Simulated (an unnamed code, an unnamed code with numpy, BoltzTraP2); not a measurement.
# Strain and the band edges of Cu2O (Cuprite), part 2 of 2

What does a small strain do to the gap and valleys of Cu2O (Cuprite)?

unnamed code; DFT PBEsol, scalar-relativistic, plane waves, PAW.

So far. Step 7 (Strained cell: along z, -0.5 %): The run ends at a pressure of -2.67 GPa.

The database entry behind the starting cell differs from later determinations by our own check (0.1 to 0.3 % short, probably kX units), so it need not match the best structure at ambient conditions.

## (9) Strained cell: shear along [111], -0.5 %

The opposite sign, so that central differences cancel the even orders.

The cell differs from the one that the last finished run ended in (α 89.4 → 90.6°, β 89.4 → 90.6°, γ 89.4 → 90.6°).

File input.yaml:

```yaml
crystal:
  lattice:
    - [4.26, -0.0213, -0.0213]
    - [-0.0213, 4.26, -0.0213]
    - [-0.0213, -0.0213, 4.26]
  atoms:
    - { symbol: Cu, position: [0.25, 0.25, 0.25] }
    - { symbol: Cu, position: [0.25, 0.75, 0.75] }
    - { symbol: Cu, position: [0.75, 0.75, 0.25] }
    - { symbol: Cu, position: [0.75, 0.25, 0.75] }
    - { symbol: O, position: [0.0, 0.0, 0.0] }
    - { symbol: O, position: [0.5, 0.5, 0.5] }
kpoints:
  mp_grid: { grid: [6, 6, 6] }
hamiltonian:
  xc: pbesol
scf:
  occupations: { method: gaussian, width: 0.01 }
  n_extra_bands: 10
output:
  forces: true
  stress: true
  eigenvalues: true
  eigenstates: { kpoints: [[0.0, 0.0, 0.0], [0.0, 0.0, 0.0]] }
  write_potential: true
  volumetric_format: npy
relax:
  adjacent_minimum: "off"
  f_tol: 0.002
  max_steps: 30
```

Launch:

```bash
> dft run input.yaml --threads 4 --pin off --max-ram 16384MiB --backend cpu --events-out ev --progress --plain --runs-dir out
```

Numbers of over 12 decimals in the logs are rounded to 6 here.

The log of the run:

```text
[...]
Crystal: 6 atoms, lattice volume = 77.303 Å³
Basis set: ecut = 420 eV, 1503 PW (Γ), exchange–correlation on 60×60×60 points (8 copies of the dense FFT grid, shifted against one another)
Bands: 54, of which v1, the nominal top of the filled ones, is band 44 counted from 1 (43 counted from 0)
Symmetry: 12 space group operations
[...]
F+E_penalty+E_count = -27473.92261954 eV   max|allowed force component| = 7.245e-5 eV/Å
  atoms:
    - { symbol: Cu, position: [0.25, 0.25, 0.25] }
    - { symbol: Cu, position: [0.25, 0.750000, 0.750000] }
    - { symbol: Cu, position: [0.750000, 0.750000, 0.250000] }
    - { symbol: Cu, position: [0.750000, 0.25, 0.750000] }
    - { symbol: O, position: [-0.0023053, -0.0023053, -0.0023053] }
    - { symbol: O, position: [0.502305, 0.502305, 0.502305] }
[key lines of the parts left out:]
SCF converged after 6 iterations
Free energy (F): -27473.922620 eV
Fermi energy:    11.081264 eV
P = ⅓ Tr σ = -3.2610 GPa (-32.610 kbar)
```

Wall time 10 s (4 threads of Arm Neoverse V2, shared host); peak memory 0.46 GiB; 38 s of CPU time.

From the run's Fermi level; bands 1 to 44 are filled. Levels at the listed points:

| k1 | k2 | k3 | band 42 (eV) | band 43 (eV) | band 44 (eV) | band 45 (eV) | band 46 (eV) | band 47 (eV) |
| --- | --- | --- | --- | --- | --- | --- | --- | --- |
| 0 | 0 | 0 | -0.2665 | -0.2456 | -0.2456 | 0.2455 | 0.8945 | 0.8945 |
| 0 | 0 | 0 | -0.2665 | -0.2456 | -0.2456 | 0.2455 | 0.8945 | 0.8945 |

The relaxation ends 0.7 meV an atom lower, with a largest force component of 7.2e-5 eV/Å.

## (10) Deformation potentials

Levels of different cells share no zero. Differences between bands need none; single edges are taken against the potential at the nuclei and a deep semicore band.

This step: DFT PBEsol, scalar-relativistic, plane waves, PAW (unnamed code with numpy post-processing).

This step gave:

```yaml
bulk_modulus: 115.3 GPa
conduction_volume_potential: -5.621 eV, from the deepest semicore band
valence_volume_potential: -3.347 eV, from the deepest semicore band
c11: 129 GPa
c12: 108.4 GPa
c44: 7.5 GPa
shear_deformation_potential_b: -0.832 eV (Bir-Pikus, valence band at Γ)
shear_deformation_potential_d: 0.781 eV (Bir-Pikus, valence band at Γ)
effective_acoustic_potentials: 5.62, 4.15 eV, electrons and holes, as the scattering model takes them: the volume part, with a shear part where a uniaxial potential or b and d were obtained; below cubic symmetry the r.m.s. over the strain directions that were run, each counted once
volume_deformation_potential_of_the_gap: -2.273 eV, dE_gap/dlnV
pressure_coefficient_of_the_gap: 19.7 meV/GPa
```

Central differences at +-0.005; hydro per unit volume strain; trig: xy = yz = xz; mean over a degenerate set; potential at the nuclei: smooth potential under a Gaussian of 0.2 Å, mean over atoms; neither reference gives absolute potentials. Deformation, by row:

| strain | band | point | kx (Å⁻¹) | ky (Å⁻¹) | kz (Å⁻¹) | dE/d(strain), from the electrostatic potential at the nuclei (eV) | the same from the deepest semicore band (eV) | lowest branch less the mean (eV) | highest branch less the mean (eV) |
| --- | --- | --- | --- | --- | --- | --- | --- | --- | --- |
| hydro | conduction | Γ | 0 | 0 | 0 | -6.605 | -5.621 | - | - |
| hydro | valence | Γ | 0 | 0 | 0 | -4.332 | -3.347 | 0 | 0 |
| zz | conduction | Γ | 0 | 0 | 0 | -6.599 | -5.619 | - | - |
| zz | valence | Γ | 0 | 0 | 0 | -4.323 | -3.343 | -1.664 | 0.832 |
| trig | conduction | Γ | 0 | 0 | 0 | 0.003 | -0.978 | - | - |
| trig | valence | Γ | 0 | 0 | 0 | 0.004 | -0.978 | -1.353 | 2.707 |

One per cent more volume, by uniform scaling, moves the gap of 0.50 eV by -23 meV.

## (11) Summary of results

| Property | Result |
| --- | --- |
| bulk modulus | 115.3 GPa |
| conduction volume potential | -5.621 eV, from the deepest semicore band |
| valence volume potential | -3.347 eV, from the deepest semicore band |
| C11 | 129 GPa |
| C12 | 108.4 GPa |
| C44 | 7.5 GPa |
| shear deformation potential b | -0.832 eV (Bir-Pikus, valence band at Γ) |
| shear deformation potential d | 0.781 eV (Bir-Pikus, valence band at Γ) |
| effective acoustic potentials | 5.62, 4.15 eV, electrons and holes, as the scattering model takes them: the volume part, with a shear part where a uniaxial potential or b and d were obtained; below cubic symmetry the r.m.s. over the strain directions that were run, each counted once |
| volume deformation potential of the gap | -2.273 eV, dE_gap/dlnV |
| pressure coefficient of the gap | 19.7 meV/GPa |

In words: The gap changes by -2.27 eV per unit of uniform volume strain, and by 20 meV per GPa of hydrostatic pressure. Uniform shrinking of the cell opens the gap. Differences between bands need no reference. Shifts of a single edge depend on the reference, and neither one used here is absolute. The cell is held at the given size, where this functional leaves a pressure of -3.3 GPa; gaps, masses and elastic constants belong to that cell. Without spin–orbit coupling the valence top is threefold; the coupling would split off one band and change the heavy-hole masses. Heavy hole masses rest on level differences of a few meV, which the changing plane-wave count disturbs at this cutoff; they can be off by a quarter.

Computed beside measured:

```
                                       quantity  measured           PBEsol
                     band gap (direct gap) (eV)      2.17  0.50 (-1.67 eV)
effective mass (band mass at the minimum) (m_e)      0.99    0.94 (-5.1 %)
```

Measured values from arxiv:2103.03167 (2021).

Verdict: The band gap is off by -1.67 eV: a clear miss. Local and semilocal functionals usually give gaps below the measured ones. Zero-point and thermal motion shift the measured gap. The effective mass is off by -5.1 %: good agreement.

[Launcher and loader lines and one remark on files are left out of these logs.]

[Logs are printed without paths, hosts, clocks, repeated set-up lines and the standing remarks that a program may print on its own settings, such as how far it seeks lower states.]

[Hosts, paths, dates, database ids (printed as entryN), source tags and the programs' standing remarks are cut or masked in the printed files.]
